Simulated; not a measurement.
# B_O in Al2O3 (R-3c), charge +1

One charge state (+1) of a substitutional impurity in Al2O3 (R-3c), run in a cell of 80 host atoms with 1 O taken out and 1 B put in.

Main program and level: unnamed code; plane-wave PAW DFT, PBEsol; relaxation and single points of a defect supercell at fixed charge in a uniform background.

## (1) The structure

The cell holds 80 atoms: 32 Al, 47 O and 1 B. Its edges and angles: a = 10.278 Å, b = 10.278 Å, c = 10.278 Å, α = 55.3°, β = 55.3°, γ = 55.3°. It derives from Al2O3 (space group R-3c). Nearest the centre at fractional (0.625, 0.278, 0.472): B49 at 0.00 Å, Al2 at 1.86 Å, Al41 at 1.86 Å, Al53 at 1.97 Å, Al54 at 1.97 Å, O16 at 2.53 Å, O80 at 2.53 Å, O58 at 2.62 Å. The cell carries charge +1.

Screening for the image-charge correction: ε∞ = (3.29, 3.29, 3.26), ε0 = (9.66, 9.66, 11.75), from a response run on this crystal (DFPT, PBEsol) at that run's own cell.

The cell's shortest repeat is 9.5 Å.

## (2) Relaxing the atoms, PBEsol

Each atom starts 0.05 Å or so off its site in a random direction: a symmetric start keeps its symmetry, and would miss off-centre moves and Jahn–Teller distortions. Forces are taken at one point at (¼, ¼, ¼). The cell holds 1 electron fewer than the neutral one, with a uniform background that keeps it neutral on the whole.

File qp1.relax/input.yaml:

```yaml
crystal:
  lattice:
    - [4.77330533, 2.75586912, 8.67524507]
    - [-4.77330533, 2.75586912, 8.67524507]
    - [0.0, -5.51173823, 8.67524507]
  atoms:
    - { symbol: Al, position: [0.3239766, 0.3239766, 0.3239766] }
    - { symbol: Al, position: [0.4260234, 0.4260234, 0.4260234] }
    - { symbol: Al, position: [0.0739766, 0.0739766, 0.0739766] }
    - { symbol: Al, position: [0.1760234, 0.1760234, 0.1760234] }
    - { symbol: O, position: [0.22208415, 0.02791585, 0.375] }
    - { symbol: O, position: [0.47208415, 0.125, 0.27791585] }
    - { symbol: O, position: [0.02791585, 0.375, 0.22208415] }
    - { symbol: O, position: [0.375, 0.22208415, 0.02791585] }
    - { symbol: O, position: [0.125, 0.27791585, 0.47208415] }
    - { symbol: O, position: [0.27791585, 0.47208415, 0.125] }
    - { symbol: Al, position: [0.3239766, 0.3239766, 0.8239766] }
    - { symbol: Al, position: [0.4260234, 0.4260234, 0.9260234] }
    - { symbol: Al, position: [0.0739766, 0.0739766, 0.5739766] }
    - { symbol: Al, position: [0.1760234, 0.1760234, 0.6760234] }
    - { symbol: O, position: [0.22208415, 0.02791585, 0.875] }
    - { symbol: O, position: [0.47208415, 0.125, 0.77791585] }
    - { symbol: O, position: [0.02791585, 0.375, 0.72208415] }
    - { symbol: O, position: [0.375, 0.22208415, 0.52791585] }
    - { symbol: O, position: [0.125, 0.27791585, 0.97208415] }
    - { symbol: O, position: [0.27791585, 0.47208415, 0.625] }
    - { symbol: Al, position: [0.3239766, 0.8239766, 0.3239766] }
    - { symbol: Al, position: [0.4260234, 0.9260234, 0.4260234] }
    - { symbol: Al, position: [0.0739766, 0.5739766, 0.0739766] }
    - { symbol: Al, position: [0.1760234, 0.6760234, 0.1760234] }
    - { symbol: O, position: [0.22208415, 0.52791585, 0.375] }
    - { symbol: O, position: [0.47208415, 0.625, 0.27791585] }
    - { symbol: O, position: [0.02791585, 0.875, 0.22208415] }
    - { symbol: O, position: [0.375, 0.72208415, 0.02791585] }
    - { symbol: O, position: [0.125, 0.77791585, 0.47208415] }
    - { symbol: O, position: [0.27791585, 0.97208415, 0.125] }
    - { symbol: Al, position: [0.3239766, 0.8239766, 0.8239766] }
    - { symbol: Al, position: [0.4260234, 0.9260234, 0.9260234] }
    - { symbol: Al, position: [0.0739766, 0.5739766, 0.5739766] }
    - { symbol: Al, position: [0.1760234, 0.6760234, 0.6760234] }
    - { symbol: O, position: [0.22208415, 0.52791585, 0.875] }
    - { symbol: O, position: [0.47208415, 0.625, 0.77791585] }
    - { symbol: O, position: [0.02791585, 0.875, 0.72208415] }
    - { symbol: O, position: [0.375, 0.72208415, 0.52791585] }
    - { symbol: O, position: [0.125, 0.77791585, 0.97208415] }
    - { symbol: O, position: [0.27791585, 0.97208415, 0.625] }
    - { symbol: Al, position: [0.8239766, 0.3239766, 0.3239766] }
    - { symbol: Al, position: [0.9260234, 0.4260234, 0.4260234] }
    - { symbol: Al, position: [0.5739766, 0.0739766, 0.0739766] }
    - { symbol: Al, position: [0.6760234, 0.1760234, 0.1760234] }
    - { symbol: O, position: [0.72208415, 0.02791585, 0.375] }
    - { symbol: O, position: [0.97208415, 0.125, 0.27791585] }
    - { symbol: O, position: [0.52791585, 0.375, 0.22208415] }
    - { symbol: O, position: [0.875, 0.22208415, 0.02791585] }
    - { symbol: B, position: [0.625, 0.27791585, 0.47208415] }
    - { symbol: O, position: [0.77791585, 0.47208415, 0.125] }
    - { symbol: Al, position: [0.8239766, 0.3239766, 0.8239766] }
    - { symbol: Al, position: [0.9260234, 0.4260234, 0.9260234] }
    - { symbol: Al, position: [0.5739766, 0.0739766, 0.5739766] }
    - { symbol: Al, position: [0.6760234, 0.1760234, 0.6760234] }
    - { symbol: O, position: [0.72208415, 0.02791585, 0.875] }
    - { symbol: O, position: [0.97208415, 0.125, 0.77791585] }
    - { symbol: O, position: [0.52791585, 0.375, 0.72208415] }
    - { symbol: O, position: [0.875, 0.22208415, 0.52791585] }
    - { symbol: O, position: [0.625, 0.27791585, 0.97208415] }
    - { symbol: O, position: [0.77791585, 0.47208415, 0.625] }
    - { symbol: Al, position: [0.8239766, 0.8239766, 0.3239766] }
    - { symbol: Al, position: [0.9260234, 0.9260234, 0.4260234] }
    - { symbol: Al, position: [0.5739766, 0.5739766, 0.0739766] }
    - { symbol: Al, position: [0.6760234, 0.6760234, 0.1760234] }
    - { symbol: O, position: [0.72208415, 0.52791585, 0.375] }
    - { symbol: O, position: [0.97208415, 0.625, 0.27791585] }
    - { symbol: O, position: [0.52791585, 0.875, 0.22208415] }
    - { symbol: O, position: [0.875, 0.72208415, 0.02791585] }
    - { symbol: O, position: [0.625, 0.77791585, 0.47208415] }
    - { symbol: O, position: [0.77791585, 0.97208415, 0.125] }
    - { symbol: Al, position: [0.8239766, 0.8239766, 0.8239766] }
    - { symbol: Al, position: [0.9260234, 0.9260234, 0.9260234] }
    - { symbol: Al, position: [0.5739766, 0.5739766, 0.5739766] }
    - { symbol: Al, position: [0.6760234, 0.6760234, 0.6760234] }
    - { symbol: O, position: [0.72208415, 0.52791585, 0.875] }
    - { symbol: O, position: [0.97208415, 0.625, 0.77791585] }
    - { symbol: O, position: [0.52791585, 0.875, 0.72208415] }
    - { symbol: O, position: [0.875, 0.72208415, 0.52791585] }
    - { symbol: O, position: [0.625, 0.77791585, 0.97208415] }
    - { symbol: O, position: [0.77791585, 0.97208415, 0.625] }
  host:
    repeats: [2, 2, 2]
    atoms:
      - { symbol: Al, position: [0.6479532, 0.6479532, 0.6479532] }
      - { symbol: Al, position: [0.8520468, 0.8520468, 0.8520468] }
      # ... 8 more atoms of the perfect host
total_charge: 1
basis:
  ecutwfc: 420
  xc_grid: 2
hamiltonian:
  xc: pbesol
  pseudopotentials: { kind: paw, paw: { folder: soft_1 }, xc_functional: pbe }
kpoints:
  mp_grid: { grid: [1, 1, 1], shift: [0.25, 0.25, 0.25] }
scf:
  occupations: { method: fixed }
  max_iter: 60
output:
  forces: true
  charged_corrections:
    epsilon: [3.29, 3.29, 3.26]
    static_epsilon: [9.66, 9.66, 11.75]
    defect_position: [0.625, 0.277916, 0.472084]
relax:
  f_tol: 0.02
  max_steps: 80
  random_displacement: { amplitude: 0.05, seed: 8208 }
checkpoint:
  write: "../qp1.relax.run"
  compress: false
  write_wavefunctions: true
  write_every: 100000
```

Started as:

```console
$ dft run input.yaml --threads 4 --pin off --max-ram 7536MiB --backend cpu --events-out ev --progress --plain --runs-dir out
```

Numbers of over 12 decimals in the logs are rounded to 6 here.

The log of the run:

```text
[... repeated set-up lines and file paths are left out, and long positions are rounded to six places ...]
Engine: dft, aarch64-unknown-linux-gnu
Pseudopotentials: kind: paw
Pseudopotential: Al, paw, valence charge 3, recommended cutoff 420 eV (normal), soft_1/Al.paw
Pseudopotential: O, paw, valence charge 6, recommended cutoff 420 eV (normal), soft_1/O.paw
Pseudopotential: B, paw, valence charge 3, recommended cutoff 420 eV (normal), soft_1/B.paw
Functional definition: PBEsol
  exchange = pbesol_x
  correlation = pbesol_c
Crystal: 80 atoms, lattice volume = 684.717 Å³
Basis set: ecut = 420 eV, 13355 PW (Γ), exchange–correlation on 144×144×144 points (8 copies of the dense FFT grid, shifted against one another)
Bands: 270, of which v1, the nominal top of the filled ones, is band 190 counted from 1 (189 counted from 0)
Symmetry: 1 space group operations
k-points: 1
Non-local potential: Al, projectors of the file, l = 0: 2, l = 1: 2, l = 2: 1
Non-local potential: O, projectors of the file, l = 0: 2, l = 1: 2, l = 2: 1
Non-local potential: B, projectors of the file, l = 0: 2, l = 1: 2, l = 2: 1
PAW form: soft (Blöchl's): semilocal exchange-correlation on the pseudo side does not see the compensation charge
PAW frozen core: Al, regenerated for the run's functional, and the local potential with it (the file was generated under x = pbe(κ = 0.804, μ = 0.219515), c = pbe(β = 0.066725))
PAW frozen core: O, regenerated for the run's functional, and the local potential with it (the file was generated under x = pbe(κ = 0.804, μ = 0.219515), c = pbe(β = 0.066725))
PAW frozen core: B, regenerated for the run's functional, and the local potential with it (the file was generated under x = pbe(κ = 0.804, μ = 0.219515), c = pbe(β = 0.066725))
PAW one-centre angular grid: Al, 110 points (default); XC on 64 Gauss nodes
PAW one-centre angular grid: O, 110 points (default); XC on 64 Gauss nodes
PAW one-centre angular grid: B, 110 points (default); XC on 64 Gauss nodes
Initial density: superposition of atomic densities (chi_scale 0.1, normalization cell, long waves kept (reshape's long-wave potential 0.37 eV rms))
Initial wavefunctions: pseudopotential atomic-orbital guess
Functional: x = pbesol(κ = 0.804, μ = 0.123457), c = pbesol(β = 0.046)
SCF iter   1: F=—  HF=-43448.371602 eV  |F-HF|=—  |Δ(HF+E_count)|=         —  Δρ=1.20e-1  dr2=1.06e2  ethr=3.10e-3  ⟨swp⟩=5.0  Hψ=828  notcnv=0  defer=78
preconditioner: auto → Resta (q_TF=auto, 2.473 Å⁻¹)  ε∞=3.4  [insulator: Δε(μ)=0.071 eV  Ē_g=18.028 eV  n_scr=174 (ndim 8)  ℏωp=27.7 eV  f_vac=0.000  ε∞_Penn≈3.4]
SCF iter   2: F=—  HF=-43421.676977 eV  |F-HF|=—  |Δ(HF+E_count)|=    2.67e1  Δρ=4.36e-2  dr2=8.66e0  ethr=3.10e-3  ⟨swp⟩=3.0  Hψ=471  notcnv=0  defer=78
SCF iter   3: F=—  HF=-43419.733656 eV  |F-HF|=—  |Δ(HF+E_count)|=    1.94e0  Δρ=2.49e-2  dr2=2.50e0  ethr=2.28e-3  ⟨swp⟩=2.0  Hψ=424  notcnv=0  defer=78
SCF iter   4: F=—  HF=-43419.758264 eV  |F-HF|=—  |Δ(HF+E_count)|=   2.46e-2  Δρ=1.75e-2  dr2=1.81e0  ethr=6.59e-4  ⟨swp⟩=2.0  Hψ=340  notcnv=0  defer=78
SCF iter   5: F=—  HF=-43419.442461 eV  |F-HF|=—  |Δ(HF+E_count)|=   3.16e-1  Δρ=8.20e-3  dr2=3.78e-1  ethr=4.77e-4  ⟨swp⟩=2.0  Hψ=281  notcnv=0  defer=78
SCF iter   6: F=—  HF=-43419.424496 eV  |F-HF|=—  |Δ(HF+E_count)|=   1.80e-2  Δρ=1.10e-2  dr2=7.07e-1  ethr=9.94e-5  ⟨swp⟩=2.0  Hψ=339  notcnv=0  defer=78
SCF iter   7: F=—  HF=-43419.387614 eV  |F-HF|=—  |Δ(HF+E_count)|=   3.69e-2  Δρ=2.77e-3  dr2=4.36e-2  ethr=9.94e-5  ⟨swp⟩=2.0  Hψ=196  notcnv=0  defer=77
SCF iter   8: F=—  HF=-43419.394000 eV  |F-HF|=—  |Δ(HF+E_count)|=   6.39e-3  Δρ=7.63e-3  dr2=3.46e-1  ethr=1.15e-5  ⟨swp⟩=2.0  Hψ=339  notcnv=0  defer=78  recentre
SCF iter   9: F=—  HF=-43419.388228 eV  |F-HF|=—  |Δ(HF+E_count)|=   5.77e-3  Δρ=2.35e-3  dr2=3.37e-2  ethr=1.15e-5  ⟨swp⟩=2.0  Hψ=339  notcnv=0  defer=78
SCF iter  10: F=—  HF=-43419.391644 eV  |F-HF|=—  |Δ(HF+E_count)|=   3.42e-3  Δρ=5.56e-3  dr2=1.85e-1  ethr=8.87e-6  ⟨swp⟩=2.0  Hψ=339  notcnv=0  defer=78  recentre
SCF iter  11: F=—  HF=-43419.388364 eV  |F-HF|=—  |Δ(HF+E_count)|=   3.28e-3  Δρ=1.48e-3  dr2=1.33e-2  ethr=8.87e-6  ⟨swp⟩=2.0  Hψ=339  notcnv=0  defer=77
SCF iter  12: F=—  HF=-43419.387924 eV  |F-HF|=—  |Δ(HF+E_count)|=   4.40e-4  Δρ=4.78e-4  dr2=1.37e-3  ethr=3.51e-6  ⟨swp⟩=1.0  Hψ=194  notcnv=0  defer=76
SCF iter  13: F=—  HF=-43419.388300 eV  |F-HF|=—  |Δ(HF+E_count)|=   3.76e-4  Δρ=8.69e-5  dr2=4.44e-5  ethr=3.61e-7  ⟨swp⟩=1.0  Hψ=270  notcnv=0  defer=76
SCF iter  14: F=—  HF=-43419.388301 eV  |F-HF|=—  |Δ(HF+E_count)|=   9.22e-7  Δρ=1.22e-4  dr2=8.92e-5  ethr=1.17e-8  ⟨swp⟩=1.0  Hψ=194  notcnv=0  defer=76
SCF iter  15: F=-43419.388294 eV  HF=-43419.388299 eV  |F-HF|=5.02e-6  |Δ(HF+E_count)|=   2.47e-6  Δρ=3.53e-5  dr2=7.56e-6  ethr=2.63e-9  ⟨swp⟩=2.0  Hψ=632  notcnv=0
SCF 1 converged in 15 iterations: F = -43419.388294 eV  dr2 = 7.56e-6
  greatest PAW one-centre occupation: 0.859 electrons in one spin orbital (limit 2), on the O atom at site 79 (counted from 0), in its partial waves of l = 0
relax step   1: F+E_penalty+E_count = -43419.38829386 eV  Δ(F+E_penalty+E_count) = +0.000e0 eV  max|allowed force component| = 5.548e0 eV/Å  Δτ_max = 0.0000 Å  (15 SCF iters, dr2 threshold 1.00e-5 eV, accepted)
[... the SCF cycles and remarks between the steps are left out from here to the last step ...]
relax step   2: F+E_penalty+E_count = -43422.37498664 eV  Δ(F+E_penalty+E_count) = -2.987e0 eV  max|allowed force component| = 2.431e0 eV/Å  Δτ_max = 0.1402 Å  (7 SCF iters, dr2 threshold 1.00e-4 eV, accepted)
relax step   3: F+E_penalty+E_count = -43423.84262005 eV  Δ(F+E_penalty+E_count) = -1.468e0 eV  max|allowed force component| = 8.467e-1 eV/Å  Δτ_max = 0.1955 Å  (6 SCF iters, dr2 threshold 1.00e-4 eV, accepted)
relax step   4: F+E_penalty+E_count = -43424.17350384 eV  Δ(F+E_penalty+E_count) = -3.309e-1 eV  max|allowed force component| = 5.100e-1 eV/Å  Δτ_max = 0.1492 Å  (6 SCF iters, dr2 threshold 8.69e-5 eV, accepted)
relax step   5: F+E_penalty+E_count = -43424.27683204 eV  Δ(F+E_penalty+E_count) = -1.033e-1 eV  max|allowed force component| = 3.447e-1 eV/Å  Δτ_max = 0.0895 Å  (6 SCF iters, dr2 threshold 3.15e-5 eV, accepted)
relax step   6: F+E_penalty+E_count = -43424.41288920 eV  Δ(F+E_penalty+E_count) = -1.361e-1 eV  max|allowed force component| = 5.421e-1 eV/Å  Δτ_max = 0.1919 Å  (6 SCF iters, dr2 threshold 4.31e-5 eV, accepted)
relax step   7: F+E_penalty+E_count = -43424.64518081 eV  Δ(F+E_penalty+E_count) = -2.323e-1 eV  max|allowed force component| = 9.228e-1 eV/Å  Δτ_max = 0.1960 Å  (6 SCF iters, dr2 threshold 1.00e-4 eV, accepted)
relax step   8: F+E_penalty+E_count = -43424.99991411 eV  Δ(F+E_penalty+E_count) = -3.547e-1 eV  max|allowed force component| = 9.362e-1 eV/Å  Δτ_max = 0.1952 Å  (5 SCF iters, dr2 threshold 1.00e-4 eV, accepted)
relax step   9: F+E_penalty+E_count = -43425.28860827 eV  Δ(F+E_penalty+E_count) = -2.887e-1 eV  max|allowed force component| = 6.427e-1 eV/Å  Δτ_max = 0.1950 Å  (6 SCF iters, dr2 threshold 1.00e-4 eV, accepted)
relax step  10: F+E_penalty+E_count = -43425.38955353 eV  Δ(F+E_penalty+E_count) = -1.009e-1 eV  max|allowed force component| = 6.564e-1 eV/Å  Δτ_max = 0.0751 Å  (5 SCF iters, dr2 threshold 1.00e-4 eV, accepted)
relax step  11: F+E_penalty+E_count = -43425.27122320 eV  Δ(F+E_penalty+E_count) = +1.183e-1 eV  max|allowed force component| = 1.007e0 eV/Å  Δτ_max = 0.1747 Å  (5 SCF iters, dr2 threshold 1.00e-4 eV, rejected (line search))
relax step  12: F+E_penalty+E_count = -43425.43341382 eV  Δ(F+E_penalty+E_count) = -4.386e-2 eV  max|allowed force component| = 1.437e-1 eV/Å  Δτ_max = 0.0648 Å  (8 SCF iters, accepted)
relax step  13: F+E_penalty+E_count = -43425.43701788 eV  Δ(F+E_penalty+E_count) = -3.604e-3 eV  max|allowed force component| = 5.587e-2 eV/Å  Δτ_max = 0.0137 Å  (5 SCF iters, dr2 threshold 1.29e-6 eV, accepted)
relax step  14: F+E_penalty+E_count = -43425.43763346 eV  Δ(F+E_penalty+E_count) = -6.156e-4 eV  max|allowed force component| = 2.150e-2 eV/Å  Δτ_max = 0.0064 Å  (6 SCF iters, accepted)
SCF iter   1: F=—  HF=-43425.437426 eV  |F-HF|=—  |Δ(HF+E_count)|=         —  Δρ=1.83e-4  dr2=2.02e-4  ethr=5.18e-7  ⟨swp⟩=4.0  Hψ=528  notcnv=0  defer=78
SCF iter   2: F=—  HF=-43425.437376 eV  |F-HF|=—  |Δ(HF+E_count)|=   5.05e-5  Δρ=9.07e-5  dr2=5.08e-5  ethr=5.32e-8  ⟨swp⟩=2.0  Hψ=421  notcnv=0  defer=76
SCF iter   3: F=—  HF=-43425.437827 eV  |F-HF|=—  |Δ(HF+E_count)|=   4.51e-4  Δρ=2.88e-5  dr2=4.10e-6  ethr=1.34e-8  ⟨swp⟩=2.0  Hψ=383  notcnv=0  defer=76
SCF iter   4: F=—  HF=-43425.437826 eV  |F-HF|=—  |Δ(HF+E_count)|=   9.10e-7  Δρ=8.49e-6  dr2=4.06e-7  ethr=1.08e-9  ⟨swp⟩=2.0  Hψ=384  notcnv=0  defer=76
SCF iter   5: F=-43425.437826 eV  HF=-43425.437826 eV  |F-HF|=9.57e-9  |Δ(HF+E_count)|=   6.98e-8  Δρ=1.86e-6  dr2=2.48e-8  ethr=2.63e-11  ⟨swp⟩=4.0  Hψ=764  notcnv=0
SCF 15 converged in 5 iterations: F = -43425.437826 eV  dr2 = 2.48e-8
relax step  15: F+E_penalty+E_count = -43425.43782562 eV  Δ(F+E_penalty+E_count) = -1.922e-4 eV  max|allowed force component| = 7.497e-3 eV/Å  Δτ_max = 0.0030 Å  (5 SCF iters, accepted)
NSCF: frozen V_eff on 1 k-points
the band table was solved once a step of the walk had ended and its energy, with any forces and stress, was formed, with the checks that follow a solve (1404 applications of the Hamiltonian). They found nothing against the state; [...]
SCF converged after 5 iterations
Free energy (F): -43425.437826 eV
Harris-Foulkes:  -43425.437826 eV  (|F-HF|=9.57e-9)
Internal energy: -43425.437826 eV  (E = F + TS)
E sigma→0 (E₀):  -43425.437826 eV
Fermi energy:    10.867054 eV
--- Per-component energies (eV) ---
  E_band       = 453.819167
  E_kinetic    = 8961.813914
  E_local      = -15605.353003  (includes V_loc(G=0)·N_el)
  E_nonlocal   = 2783.629829
  E_hartree    = 5923.893622
  E_xc         = -4632.652998
  E_vxc        = -5349.980875  (∫ρ·V_xc dr)
  E_paw        = -22096.365756  (= ΣΔE_a)
  E_vpaw       = -2184.118542  (= ΣTr[D̂ρ^β])
  E_aug_tail   = 0.037168  (compensation charges beyond the density's cutoff)
  E_ewald      = -18762.726295
  E_core_change = 2.285693  (= ΣΔE_core)
  E_smearing   = -0.000000  (= −TS)
  E_closure    = 0.000000  (closes the sum)
  E_deformation_potential = 18.612790  (in the stress; not in F)
  Σ components = -43425.437826   (vs F -43425.437826, Δ=0.00e0)
--- Forces (eV/Å), atoms counted from 1 ---
  atom   1  Al     0.00148894    -0.00071812    -0.00110333
  atom   2  Al     0.00370960     0.00196842     0.00513989
  [... 13 atoms left out ...]
  atom  16  O     -0.00017748     0.00202372    -0.00000150
  [... 1 atom left out ...]
  atom  18  O     -0.00104130     0.00164151     0.00112386
  [... 22 atoms left out ...]
  atom  41  Al    -0.00749691    -0.00310340    -0.00324156
  [... 3 atoms left out ...]
  atom  45  O      0.00325078    -0.00302082    -0.00065265
  [... 3 atoms left out ...]
  atom  49  B     -0.00094322     0.00603928     0.00104605
  [... 3 atoms left out ...]
  atom  53  Al    -0.00164794    -0.00081073    -0.00587169
  atom  54  Al     0.00068745    -0.00084461     0.00508001
  [... 3 atoms left out ...]
  atom  58  O      0.00084454    -0.00032395     0.00119779
  [... 21 atoms left out ...]
  atom  80  O     -0.00436387     0.00543230    -0.00380208
  max |Σ_I F_I| component: 5.37e-5 eV/Å
--- Charged-cell corrections in eV (Makov–Payne, q = +1.000 e, ε = [9.660, 9.660, 11.750]) ---
  F (periodic)     = -43425.437826  (uncorrected; the corrections below are reported, never added to it)
  E_corr1          = +0.228800  (monopole, q²α_M/2ε̄L, of the cell on which ε is isotropic)
  F Makov-Payne    = -43425.209026  (F + E_corr1; no measured alignment; for a localised charge, not one spread in a band: unchecked)
  no potential alignment in this run, which stands beside a crystal: run the host's input off dft write-host-input, and read the two finished runs by dft place-levels (neither reads a slab, a wire or a sheet, whose cell leaves a vacuum)
--- Band table (eV) ---
  k-point 0: bands = ["-11.6364", "-11.1796", "-10.8662", "-10.6453", [... 262 left out ...] "20.4107", "20.4577", "20.5236", "20.5569"]
--- Relaxed structure (15 steps of the walk, 14 accepted, 0 SCFs on fresh bases) ---
  F+E_penalty+E_count = -43425.43782562 eV   max|allowed force component| = 7.497e-3 eV/Å
  atoms:
    - { symbol: Al, position: [0.312670, 0.316880, 0.335397] }
    - { symbol: Al, position: [0.409334, 0.428818, 0.439116] }
    [... 13 atoms left out ...]
    - { symbol: O, position: [0.469380, 0.126418, 0.780062] }
    [... 1 atom left out ...]
    - { symbol: O, position: [0.353583, 0.220210, 0.536161] }
    [... 22 atoms left out ...]
    - { symbol: Al, position: [0.838628, 0.324562, 0.304374] }
    [... 3 atoms left out ...]
    - { symbol: O, position: [0.712173, 0.069634, 0.376685] }
    [... 3 atoms left out ...]
    - { symbol: B, position: [0.654410, 0.254281, 0.370480] }
    [... 3 atoms left out ...]
    - { symbol: Al, position: [0.543907, 0.080718, 0.592111] }
    - { symbol: Al, position: [0.680826, 0.169582, 0.682056] }
    [... 3 atoms left out ...]
    - { symbol: O, position: [0.872914, 0.220680, 0.527582] }
    [... 21 atoms left out ...]
    - { symbol: O, position: [0.772684, 0.978810, 0.626792] }
```

Run time: 1.9 min. Hardware: 4 threads of Arm Neoverse V1, shared host; peak memory 1.4 GiB.

(Continued in part 2 of 2.)

[Logs are printed without paths, hosts, clocks, repeated set-up lines and the standing remarks that a program may print on its own settings, such as how far it seeks lower states.]

[Hosts, paths, dates, database ids (printed as entryN), source tags and the programs' standing remarks are cut or masked in the printed files.]

[A defect's name tells the site on which it was built; relaxed atoms can leave that site.]

[For some hosts the program warned that the k-mesh of the response run may be too coarse for force constants and the static dielectric constant; such warnings are not shown here.]
